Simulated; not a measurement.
**Bilayer T-SnBr2: surface electronic structure**

Wanted: the bands by layer, the work function or ionisation potential, and valence spectra of bilayer T-SnBr2.

Calculated with an electronic-structure code; DFT, PBEsol, plane-wave PAW, default files, scalar-relativistic, in the first sound run; inputs show where later runs differ.

This is a report of a sequence of runs, with most program output left out.

**1. The starting structure**

The cell holds 6 atoms: 4 Br and 2 Sn. Its edges and angles: a = 4.330 Å, b = 4.330 Å, c = 24.906 Å, α = 90.0°, β = 90.0°, γ = 120.0°. It derives from SnBr2. How the cell was made: sheets cut from a layered crystal; 2 sheets. Regions: L1, 1 atom (1 Br); L2, 1 atom (1 Sn); L3, 1 atom (1 Br); rest, 3 atoms (2 Br and 1 Sn). Vacuum lies along c.

**2. Relaxation**

The cut or typed positions aren't at rest, and spectra shift with geometry, so the relaxation comes first. A dispersion term is on, which sets the spacing of the sheets.

The input, input.yaml:

```yaml
crystal:
  lattice:
    - [4.329809838, 0.0, 0.0]
    - [-2.164904919, 3.749725313, 0.0]
    - [0.0, 0.0, 24.9055074935]
  atoms:
    - { symbol: Br, position: [0.333333333, 0.666666667, 0.698861788] }
    - { symbol: Sn, position: [0.0, 0.0, 0.63169588] }
    - { symbol: Br, position: [0.666666667, 0.333333333, 0.564529972] }
    - { symbol: Br, position: [0.333333333, 0.666666667, 0.435470028] }
    - { symbol: Sn, position: [0.0, 0.0, 0.36830412] }
    - { symbol: Br, position: [0.666666667, 0.333333333, 0.301138212] }
kpoints:
  mp_grid: { grid: [6, 6, 1] }
scf:
  occupations: { method: fermi_dirac, width: 0.02 }
  n_extra_bands: 8
hamiltonian:
  xc: pbesol
  pseudopotentials: { kind: paw }
  dispersion: d3bj
output:
  forces: true
  write_potential: true
  volumetric_format: []
relax:
  f_tol: 0.03
  max_steps: 45
```

The run is started by

```bash
> dft run input.yaml --threads 2 --pin off --max-ram 4096MiB --backend cpu --events-out ev --progress --plain --runs-dir out
```

Elapsed: 14 s, on 2 threads of Arm Neoverse V1, shared host; peak memory 0.62 GiB; 27 s of CPU time.

Step by step:

| step | energy less that of the first step (eV) | largest force component (eV/Å) |
| --- | --- | --- |
| 1 | 0.0000 | 0.1891 |
| 2 | -0.0401 | 0.0530 |
| 3 | -0.0539 | 0.0659 |
| 4 | -0.0555 | 0.0135 |

The run keeps the 12 symmetry operations that it works with, so distortions that break them were not tested.

The atoms that moved most (Å):

| atom | dx | dy | dz | length |
| --- | --- | --- | --- | --- |
| Br1 | 0.000 | 0.000 | -0.367 | 0.367 |
| Br6 | 0.000 | 0.000 | 0.367 | 0.367 |
| Sn2 | 0.000 | 0.000 | -0.313 | 0.313 |
| Sn5 | 0.000 | 0.000 | 0.313 | 0.313 |
| Br4 | 0.000 | 0.000 | 0.255 | 0.255 |
| Br3 | 0.000 | 0.000 | -0.255 | 0.255 |

The relaxed structure:

```xyz
6
Lattice="4.3298 0.0000 0.0000 -2.1649 3.7497 0.0000 0.0000 0.0000 24.9055" Properties=species:S:1:pos:R:3
Br    0.0000    2.4998   17.0386
Sn    0.0000    0.0000   15.4195
Br    2.1649    1.2499   13.8052
Br    0.0000    2.4998   11.1003
Sn    0.0000    0.0000    9.4860
Br    2.1649    1.2499    7.8669
```

Numbers from this step:

| Property | Result |
| --- | --- |
| free energy | -22850.8998 eV |
| Fermi energy | -0.3355 eV |
| symmetry operations | 12 |
| gap on the k-mesh | 1.710 eV |
| ionisation potential, upper face | 6.150 eV |
| upper vacuum level less the lowest empty level (Kohn–Sham affinity) | 4.441 eV |
| ionisation potential, lower face | 6.150 eV |

The relaxation ends 9.3 meV an atom lower, with a largest force component of 0.013 eV/Å.

**3. Bands by layer**

This is the main run. States are solved along the surface zone's path and weighed by where they lie along the normal, since photoemission sees the top layers.

The input, input.yaml:

```yaml
crystal:
  lattice:
    - [4.3298098378, 0.0, 0.0]
    - [-2.1649049189, 3.7497253131, 0.0]
    - [0.0, 0.0, 24.9055074935]
  atoms:
    - { symbol: Br, position: [0.3333333333, 0.6666666667, 0.6841316997] }
    - { symbol: Sn, position: [0.0, 0.0, 0.6191192285] }
    - { symbol: Br, position: [0.6666666667, 0.3333333333, 0.5543034954] }
    - { symbol: Br, position: [0.3333333333, 0.6666666667, 0.4456965046] }
    - { symbol: Sn, position: [0.0, 0.0, 0.3808807715] }
    - { symbol: Br, position: [0.6666666667, 0.3333333333, 0.3158683003] }
kpoints:
  mp_grid: { grid: [6, 6, 1] }
scf:
  occupations: { method: fermi_dirac, width: 0.02 }
  n_extra_bands: 8
hamiltonian:
  xc: pbesol
  pseudopotentials: { kind: paw }
output:
  forces: true
  write_potential: true
  volumetric_format: []
  efg: { contact_densities: true }
  dos:
    projected: true
    de: 0.05
    e_range: [-30, 12]
    method: { smearing: { sigma: 0.12, scheme: gaussian } }
  eigenstates:
    kpoints:
      - [0.33333333, 0.33333333, 0.0]
      - [0.31666667, 0.31666667, 0.0]
      - [0.3, 0.3, 0.0]
      - [0.28333333, 0.28333333, 0.0]
      - [0.26666667, 0.26666667, 0.0]
      - [0.25, 0.25, 0.0]
      # [... 40 more points ...]
      - [0.36666667, 0.26666667, 0.0]
      - [0.35, 0.3, 0.0]
    e_range: [-8.0, 6.0]
    unfold:
      supercell_matrix: [[1, 0, 0], [0, 1, 0], [0, 0, 1]]
      layers:
        axis: 3
        edges: [0.140531, 0.401887, 0.449626, 0.550374, 0.598113, 0.859469]
```

Run time: 24 s. Hardware: 2 threads; peak memory 0.78 GiB.

This step gave:

```
free energy                                    : -22849.7881 eV
zero of energy                                 : valence-band maximum
share of occupied states in no projected shell : 0.0031 of the occupied states in the window
```

A(k,E), total over k along the path and E. Zero: valence-band maximum.

Ten even steps from '0' (0.1 eV⁻¹) to '9' (10.2 eV⁻¹), each cell a mean:
```
000000000011211000001111110000
000000000000000000000000000000
332221100000000000012333332233
444332222110001123432211122344
111233322344444332100000112211
000000122100000112222222110000
000000000121112210000000000000
000000000001110000000000000000
000000000000000000000000000000
000000000000000000000000000000
222222222111111111111110112222
000000000111111111111112110000
111111112222322222221111111111
333333455679998654444444443333
112233334543224555443333222111
333333332100000122222333333333
443322100000000000112211122344
000000000000000000000011111000
000000000000000000000000000000
000000000000000000000000000000
000000111222222211100000000000
222221110000000001112222222222
```
Columns: k along the path (Å⁻¹) from 0 to 2.29; rows upwards: E (eV) from -6.84 to 5.82.

A(k,E), top over k along the path and E. Zero: valence-band maximum.

Values in eV⁻¹, 12 rows by 16 columns, each cell a mean:
```
0.08 0.08 0.08 0.08 0.13 0.34 0.50 0.44 0.21 0.11 0.22 0.32 0.35 0.31 0.14 0.08
1.11 0.95 0.70 0.59 0.36 0.17 0.14 0.15 0.23 0.57 0.96 1.03 1.02 1.01 1.01 1.10
0.53 0.69 0.95 1.02 1.02 1.09 1.11 1.11 1.05 0.82 0.48 0.44 0.46 0.55 0.61 0.53
0.04 0.05 0.07 0.12 0.37 0.49 0.44 0.47 0.48 0.36 0.28 0.22 0.19 0.10 0.05 0.04
0.04 0.04 0.04 0.05 0.06 0.08 0.14 0.10 0.06 0.05 0.05 0.04 0.04 0.04 0.04 0.04
0.44 0.44 0.45 0.44 0.41 0.27 0.22 0.24 0.34 0.36 0.31 0.25 0.20 0.30 0.42 0.44
0.29 0.29 0.30 0.33 0.40 0.57 0.66 0.62 0.50 0.44 0.44 0.46 0.49 0.39 0.30 0.29
0.83 0.89 1.06 1.22 1.49 1.88 1.94 1.93 1.72 1.40 1.22 1.17 1.16 1.06 0.89 0.83
1.08 1.07 1.01 0.93 0.64 0.22 0.12 0.15 0.38 0.73 0.85 0.82 0.78 0.88 1.06 1.08
0.39 0.34 0.21 0.10 0.06 0.04 0.04 0.04 0.05 0.08 0.21 0.34 0.41 0.40 0.36 0.39
0.06 0.06 0.06 0.06 0.07 0.09 0.10 0.10 0.08 0.07 0.06 0.06 0.06 0.06 0.06 0.06
0.51 0.52 0.53 0.54 0.53 0.52 0.51 0.52 0.53 0.54 0.54 0.52 0.51 0.51 0.51 0.51
```
Columns: k along the path (Å⁻¹) from 0 to 2.29; rows upwards: E (eV) from -6.84 to 5.82.

A(k,E), middle over k along the path and E. Zero: valence-band maximum.

Ten even steps from '0' (0.01 eV⁻¹) to '9' (1.83 eV⁻¹), each cell a mean:
```
000000000000000000011111111000
000000000000000000000000000000
221111000000000000011222222222
222211111000000011221111111222
001112111111111111000000011100
000000011000000011111111100000
000000000110001100000000000000
000000000000000000000000000000
000000000000000000000000000000
000000000000000000000000000000
222222222111111111111111112222
000000001111111111111122110000
222222222222222233322111112222
333333455679997644444555554443
112233334554345555433333222111
333333333100000122223333333333
444332210000000001122111122344
000000000000000000000111111100
000000000000000000000000000000
000000000000000000000000000000
000000001111111110000000000000
000000000000000000000000000000
```
Columns: k along the path (Å⁻¹) from 0 to 2.29; rows upwards: E (eV) from -6.84 to 5.82.

Peaks of A(k,E) at the labelled points: for each region the eleven nearest the zero at most, each over 6 % of that point's highest, and the highest may be left out; weight and spread sum the levels within three half widths or 0.3 eV, so near peaks share levels. Peaks of the spectral function, the first 40 of 81 rows:

| point | weight on | E (eV) | A (1/eV) | weight near the peak | rms spread of levels (eV) |
| --- | --- | --- | --- | --- | --- |
| K | total | -6.6 | 4.127 | 2 | 0.03 |
| K | total | -3.78 | 5.262 | 4 | 0.178 |
| K | total | -3.42 | 6.695 | 6 | 0.27 |
| K | total | -3.04 | 3.41 | 4 | 0.172 |
| K | total | -2.14 | 4.779 | 2 | 0 |
| K | total | -1.64 | 4.706 | 2 | 0 |
| K | total | -0.38 | 2.547 | 2 | 0.192 |
| K | total | 0 | 2.502 | 2 | 0.192 |
| K | total | 3.66 | 4.949 | 4 | 0.216 |
| K | total | 4.12 | 6.294 | 4 | 0.127 |
| K | top | -6.6 | 1.387 | 0.673 | 0.03 |
| K | top | -3.78 | 1.271 | 1.143 | 0.174 |
| K | top | -3.42 | 2.078 | 1.659 | 0.254 |
| K | top | -3.04 | 0.951 | 1.214 | 0.168 |
| K | top | -2.16 | 1.507 | 0.646 | 0 |
| K | top | -1.64 | 1.156 | 0.476 | 0 |
| K | top | -0.38 | 0.758 | 0.581 | 0.192 |
| K | top | 0 | 0.706 | 0.581 | 0.192 |
| K | top | 3.66 | 1.717 | 1.391 | 0.216 |
| K | top | 4.1 | 2.04 | 1.928 | 0.275 |
| K | middle | -6.6 | 0.189 | 0.089 | 0.029 |
| K | middle | -3.78 | 1.175 | 0.704 | 0.164 |
| K | middle | -3.38 | 0.993 | 1.055 | 0.277 |
| K | middle | -2.14 | 0.979 | 0.408 | 0 |
| K | middle | -1.64 | 1.133 | 0.492 | 0 |
| K | middle | -0.38 | 0.497 | 0.378 | 0.192 |
| K | middle | 0 | 0.46 | 0.378 | 0.192 |
| K | middle | 3.66 | 0.609 | 0.472 | 0.216 |
| K | middle | 4.12 | 0.73 | 0.459 | 0.125 |
| Γ | total | -6.1 | 3.625 | 2 | 0.064 |
| Γ | total | -1.92 | 13.1 | 10 | 0.18 |
| Γ | total | -1.08 | 2.9 | 1 | 0 |
| Γ | total | -0.38 | 2.453 | 1 | 0 |
| Γ | total | 1.76 | 3.172 | 2 | 0.095 |
| Γ | total | 1.86 | 3.177 | 2 | 0.095 |
| Γ | total | 3.36 | 6.853 | 4 | 0.075 |
| Γ | total | 5.74 | 3.957 | 2 | 0.043 |
| Γ | top | -6.1 | 1.256 | 0.694 | 0.064 |
| Γ | top | -1.92 | 4.105 | 2.654 | 0.159 |
| Γ | top | -1.06 | 1.001 | 0.369 | 0 |

The DOS has structure finer than the step of the table below, so its rows give means over 1 eV, whole bins alone (the curve runs from -22.7 to 5.39 eV). Peaks (eV: height): total -20.8: 84.8, -14.1: 19.9, -1.7: 13.3, -0.3: 10.8; Br 4p -3.4: 5.75, -2.8: 7.75, -1.7: 13.0, -0.3: 7.71; Sn 5s -6.5: 6.55, -0.3: 2.84; Sn 5p -14.1: 1.39, -3.4: 1.81, 3.2: 6.17, 4.1: 7.21; Br 4s -14.1: 18.3.

The DOS by E, zero at the valence-band maximum; means over each step; values in states/eV/cell:

| E (eV) | total | Br 4p | Sn 5s | Sn 5p | Br 4s | Sn 4d |
| --- | --- | --- | --- | --- | --- | --- |
| -22 | 0 | 0 | 0 | 0 | 0 | 0 |
| -21 | 20.0 | 0.0157 | 9.3e-5 | 0.00136 | 0.0126 | 19.9 |
| -20 | 0.0382 | 2.4e-5 | 0 | 0 | 0 | 0.0381 |
| -19 | 0 | 0 | 0 | 0 | 0 | 0 |
| -18 | 0 | 0 | 0 | 0 | 0 | 0 |
| -17 | 0 | 0 | 0 | 0 | 0 | 0 |
| -16 | 0 | 0 | 0 | 0 | 0 | 0 |
| -15 | 0.513 | 0.00258 | 0.0371 | 0.0297 | 0.443 | 1.2e-4 |
| -14 | 7.49 | 0.0160 | 0.105 | 0.543 | 6.81 | 0.0137 |
| -13 | 0 | 0 | 0 | 0 | 0 | 0 |
| -12 | 0 | 0 | 0 | 0 | 0 | 0 |
| -11 | 0 | 0 | 0 | 0 | 0 | 0 |
| -10 | 0 | 0 | 0 | 0 | 0 | 0 |
| -9 | 0 | 0 | 0 | 0 | 0 | 0 |
| -8 | 0 | 0 | 0 | 0 | 0 | 0 |
| -7 | 1.70 | 0.484 | 1.18 | 0.00277 | 0.0320 | 2.0e-4 |
| -6 | 2.30 | 0.629 | 1.52 | 0.00766 | 0.135 | 2.6e-4 |
| -5 | 0 | 2.0e-5 | 0 | 9.2e-6 | 0 | 0 |
| -4 | 2.53 | 1.80 | 0.00533 | 0.676 | 0.0352 | 7.7e-4 |
| -3 | 7.12 | 5.61 | 0.0354 | 1.37 | 0.0650 | 0.00246 |
| -2 | 9.82 | 9.31 | 0.0316 | 0.376 | 0.0305 | 0.0110 |
| -1 | 1.47 | 1.18 | 0.250 | 0.0137 | 0.00765 | 7.4e-4 |
| 0 | 3.05 | 2.19 | 0.804 | 0.0212 | 0.00836 | 4.2e-4 |
| 1 | 0.00132 | 0 | 0 | 0.00110 | 1.7e-4 | 0 |
| 2 | 0.682 | 0.0611 | 8.7e-4 | 0.537 | 0.0627 | 0 |
| 3 | 4.41 | 0.797 | 0.00414 | 3.20 | 0.246 | 1.8e-4 |
| 4 | 6.46 | 1.56 | 0.00231 | 4.46 | 0.0906 | 1.2e-4 |

Simulated valence spectra by photon energy, shown to 13 eV, since a deeper line would dwarf them at some energies; the 100 % can be that line's tail at the edge; this run's widths, added to any smearing of the DOS itself: Gaussian 0.45 eV, Lorentzian 0.1 eV plus 0.05 an eV of depth. Intensity against binding energy, zero at the valence-band maximum; values in % of the maximum within 13 eV:

| binding energy (eV) | 150 eV | 400 eV | 1486.7 eV | 9251.7 eV |
| --- | --- | --- | --- | --- |
| -1.0 | 1.27 | 1.48 | 1.47 | 1.67 |
| -0.5 | 2.70 | 2.79 | 2.83 | 3.60 |
| 0.0 | 25.3 | 22.7 | 23.7 | 35.6 |
| 0.5 | 51.6 | 45.9 | 47.9 | 72.4 |
| 1.0 | 15.6 | 15.0 | 15.3 | 17.8 |
| 1.5 | 60.6 | 61.5 | 61.9 | 52.1 |
| 2.0 | 98.6 | 98.3 | 98.3 | 82.6 |
| 2.5 | 71.4 | 71.6 | 72.7 | 65.4 |
| 3.0 | 60.7 | 61.7 | 63.9 | 60.6 |
| 3.5 | 44.6 | 45.6 | 47.7 | 47.4 |
| 4.0 | 22.4 | 23.2 | 24.4 | 25.1 |
| 4.5 | 6.40 | 6.68 | 6.97 | 8.26 |
| 5.0 | 3.95 | 3.91 | 4.07 | 6.64 |
| 5.5 | 6.20 | 5.17 | 5.58 | 12.7 |
| 6.0 | 22.8 | 16.2 | 18.3 | 50.9 |
| 6.5 | 43.3 | 30.2 | 34.2 | 98.5 |
| 7.0 | 15.5 | 11.5 | 12.8 | 35.1 |
| 7.5 | 4.38 | 3.92 | 4.15 | 9.55 |
| 8.0 | 2.46 | 2.66 | 2.69 | 5.20 |
| 8.5 | 1.92 | 2.34 | 2.31 | 3.97 |
| 9.0 | 1.77 | 2.30 | 2.23 | 3.63 |
| 9.5 | 1.83 | 2.40 | 2.32 | 3.72 |
| 10.0 | 2.04 | 2.61 | 2.53 | 4.14 |
| 10.5 | 2.43 | 2.94 | 2.87 | 4.90 |
| 11.0 | 3.08 | 3.43 | 3.38 | 6.17 |
| 11.5 | 4.17 | 4.19 | 4.20 | 8.31 |
| 12.0 | 6.15 | 5.44 | 5.58 | 12.1 |
| 12.5 | 10.2 | 7.82 | 8.26 | 19.9 |

Maxima picked by a test of local sharpness, so broad peaks and shoulders can be missing; peaks within 0.45 eV of a curve's cut are left out. Valence peaks, by row:

| photon energy (eV) | binding energy (eV) | height (% of the maximum within 13 eV) | main shell | its share (%) |
| --- | --- | --- | --- | --- |
| 150 | 20.79 | 17.67 | Sn 4d | 94.69 |
| 150 | 14.14 | 133 | Br 4s | 98.42 |
| 150 | 6.438 | 44 | Sn 5s | 64.81 |
| 150 | 1.938 | 100 | Br 4p | 97.64 |
| 150 | 0.3383 | 58.31 | Br 4p | 70.41 |
| 400 | 20.79 | 472.4 | Sn 4d | 99.88 |
| 400 | 14.14 | 73.57 | Br 4s | 91.75 |
| 400 | 6.438 | 30.6 | Sn 5s | 53.63 |
| 400 | 1.888 | 100 | Br 4p | 97.24 |
| 400 | 0.3383 | 51.81 | Br 4p | 79.88 |
| 1487 | 20.79 | 392.3 | Sn 4d | 99.84 |
| 1487 | 14.19 | 84.35 | Br 4s | 92.76 |
| 1487 | 6.438 | 34.75 | Sn 5s | 58.33 |
| 1487 | 1.888 | 100 | Br 4p | 96.77 |
| 1487 | 0.3383 | 54.15 | Br 4p | 76.52 |
| 9252 | 20.79 | 115.2 | Sn 4d | 98.52 |
| 9252 | 14.14 | 256 | Br 4s | 97.35 |
| 9252 | 6.438 | 100 | Sn 5s | 82.09 |
| 9252 | 1.938 | 83.65 | Br 4p | 92.14 |
| 9252 | 0.3383 | 82.36 | Sn 5s | 57.59 |

The planar mean, electrostatic potential oscillates, so the rows of the table below give means over windows of 1 Å about each position, cut where the curve ends. Its maxima inside the range that stand out by 2 % of the span (Å: eV): 9.5: 0.534, 12.5: 5.20, 15.4: 0.534. Its minima: 7.9: -5.48, 11.1: -5.54, 13.8: -5.54, 17.0: -5.48.

From the valence-band maximum. The planar mean, electrostatic potential by z; means over each step:

z (Å), planar mean, electrostatic potential (eV) and a bar from the least value:
```
        0       6.15 ##############################
        1       6.15 ##############################
        2       6.15 ##############################
        3       6.15 ##############################
        4       6.15 ##############################
        5       6.14 ##############################
        6       6.01 ##############################
        7       2.87 #####################
        8      -4.32 
        9      -0.83 ##########
       10      -0.94 ##########
       11      -4.39 
       12       2.97 #####################
       13       2.20 ###################
       14      -4.31 
       15      -0.68 ###########
       16      -1.12 #########
       17      -4.26 
       18       3.60 #######################
       19       6.04 ##############################
       20       6.15 ##############################
       21       6.15 ##############################
       22       6.15 ##############################
       23       6.15 ##############################
       24       6.15 ##############################
```

Shapes are the site's partial DOS without matrix elements, which overweights lines from ligand s bands. Intensity against emission energy less the core level's binding energy, zero at the valence-band maximum; read off at these points; values in % of the unpolarised maximum:

| emission energy less the core level's binding energy (eV) | Br K-beta valence | Br K-beta valence, E along x | Br K-beta valence, E along y | Br K-beta valence, E along z | Br L3-N1 |
| --- | --- | --- | --- | --- | --- |
| -22.0 | 0.703 | 0.703 | 0.703 | 0.703 | 1.44 |
| -21.0 | 0.800 | 0.800 | 0.800 | 0.798 | 1.94 |
| -20.0 | 0.876 | 0.875 | 0.875 | 0.876 | 2.55 |
| -19.0 | 0.955 | 0.953 | 0.953 | 0.959 | 3.58 |
| -18.0 | 1.07 | 1.06 | 1.06 | 1.07 | 5.55 |
| -17.0 | 1.22 | 1.21 | 1.21 | 1.23 | 9.78 |
| -16.0 | 1.42 | 1.41 | 1.41 | 1.45 | 21.0 |
| -15.0 | 1.69 | 1.66 | 1.66 | 1.74 | 58.2 |
| -14.0 | 2.00 | 1.98 | 1.98 | 2.05 | 97.1 |
| -13.0 | 2.36 | 2.36 | 2.36 | 2.38 | 39.9 |
| -12.0 | 2.88 | 2.89 | 2.89 | 2.86 | 15.6 |
| -11.0 | 3.64 | 3.68 | 3.68 | 3.57 | 7.91 |
| -10.0 | 4.81 | 4.88 | 4.88 | 4.67 | 4.78 |
| -9.0 | 6.72 | 6.86 | 6.86 | 6.43 | 3.30 |
| -8.0 | 10.2 | 10.5 | 10.5 | 9.56 | 2.70 |
| -7.0 | 16.2 | 16.7 | 16.7 | 15.1 | 3.37 |
| -6.0 | 22.7 | 23.0 | 23.0 | 21.9 | 3.86 |
| -5.0 | 33.0 | 33.6 | 33.6 | 31.9 | 2.02 |
| -4.0 | 57.6 | 58.9 | 58.9 | 55.2 | 2.18 |
| -3.0 | 88.4 | 89.0 | 89.0 | 87.3 | 2.49 |
| -2.3 | 99.8 | 97.2 | 97.2 | 105 | 2.04 |
| -2.2 | 100.0 | 96.8 | 96.8 | 106 | 1.94 |
| -2.0 | 99.0 | 94.9 | 94.9 | 107 | 1.75 |
| -1.0 | 74.3 | 70.6 | 70.6 | 81.6 | 1.08 |
| 0.0 | 46.9 | 46.8 | 46.8 | 47.2 | 0.787 |
| 1.0 | 25.2 | 25.2 | 25.2 | 25.0 | 0.506 |

Window up to 5.4 eV. Shell moments, by row:

| element | shell | occupied states an atom | centre of occupied part (eV) | rms width of occupied part (eV) | centre up to the window's top (eV) | rms width up to the window's top (eV) |
| --- | --- | --- | --- | --- | --- | --- |
| Br | 4s | 1.894 | -13.79 | 1.965 | -12.94 | 4.178 |
| Br | 4p | 5.309 | -2.417 | 1.482 | -1.754 | 2.376 |
| Sn | 5s | 1.983 | -5.05 | 3.221 | -5.034 | 3.239 |
| Sn | 5p | 1.522 | -5.186 | 4.399 | 1.264 | 4.508 |
| Sn | 4d | 10 | -20.77 | 0.5578 | -20.77 | 0.5669 |

The broadened DOS, unweighted empty DOS by E, zero at the valence-band maximum; read off at these points:

E (eV), broadened DOS, unweighted empty DOS (states/eV/cell) and a bar:
```
    -0.96       0.00 
    -0.76       0.00 
    -0.56       0.00 
    -0.36       0.00 
    -0.16       0.00 
     0.04       0.00 
     0.24       0.00 
     0.44       0.00 
     0.64       0.00 
     0.84       0.00 
     1.04       0.00 
     1.24       0.01 
     1.44       0.06 
     1.64       0.15 #
     1.84       0.26 #
     2.04       0.53 ##
     2.24       1.14 ####
     2.44       1.86 #######
     2.64       2.41 #########
     2.84       3.27 #############
     3.04       4.76 ##################
     3.24       5.84 ######################
     3.44       5.64 ######################
     3.64       5.41 #####################
     3.84       6.55 #########################
     4.04       7.79 ##############################
     4.24       6.94 ###########################
     4.44       4.45 #################
     4.64       2.09 ########
     4.84       0.68 ###
```

Recipe: projected DOS times atomic cross section and asymmetry factor (linear light, 0° from the polarisation), occupied states only, Fermi edge at 77 K, a Lorentzian width of 0.1 eV growing by 0.05 eV per eV of binding energy, and a resolution of 0.45 eV. Each atom is damped by exp[−depth/(λ cos θ)], θ = 45° from the normal, λ from the universal curve. Curves are cut 10 eV under the photon energy, above any shell that the free atom's threshold puts out of reach, or at the lower edge of the window: 22.7 eV at 150 eV, 22.7 eV at 400 eV, 22.7 eV at 1486.7 eV and 22.7 eV at 9251.7 eV. Matrix elements of the solid and inelastic losses aren't modelled, nor non-dipole terms, which matter above 3 keV.

How the area divides among the shells (%):

| shell | 150 eV | 400 eV | 1486.7 eV | 9251.7 eV |
| --- | --- | --- | --- | --- |
| Br 4s | 41.4 | 8.7 | 11.3 | 42.7 |
| Br 4p | 42.2 | 17.3 | 19.2 | 18.3 |
| Sn 5s | 8.9 | 2.1 | 2.9 | 13.9 |
| Sn 5p | 1.3 | 0.7 | 1.2 | 2.5 |
| Sn 4d | 6.2 | 71.1 | 65.4 | 22.6 |

(Part 1 of 2 ends here.)

[Logs are printed without paths, hosts, clocks, repeated set-up lines and the standing remarks that a program may print on its own settings, such as how far it seeks lower states.]

[Hosts, paths, dates, database ids (printed as entryN), source tags and the programs' standing remarks are cut or masked in the printed files.]

[Maps of the electrostatic potential energy from the program leave out the sawtooth potential of an applied field or a dipole correction, so their vacuum need not be flat; work functions include it.]
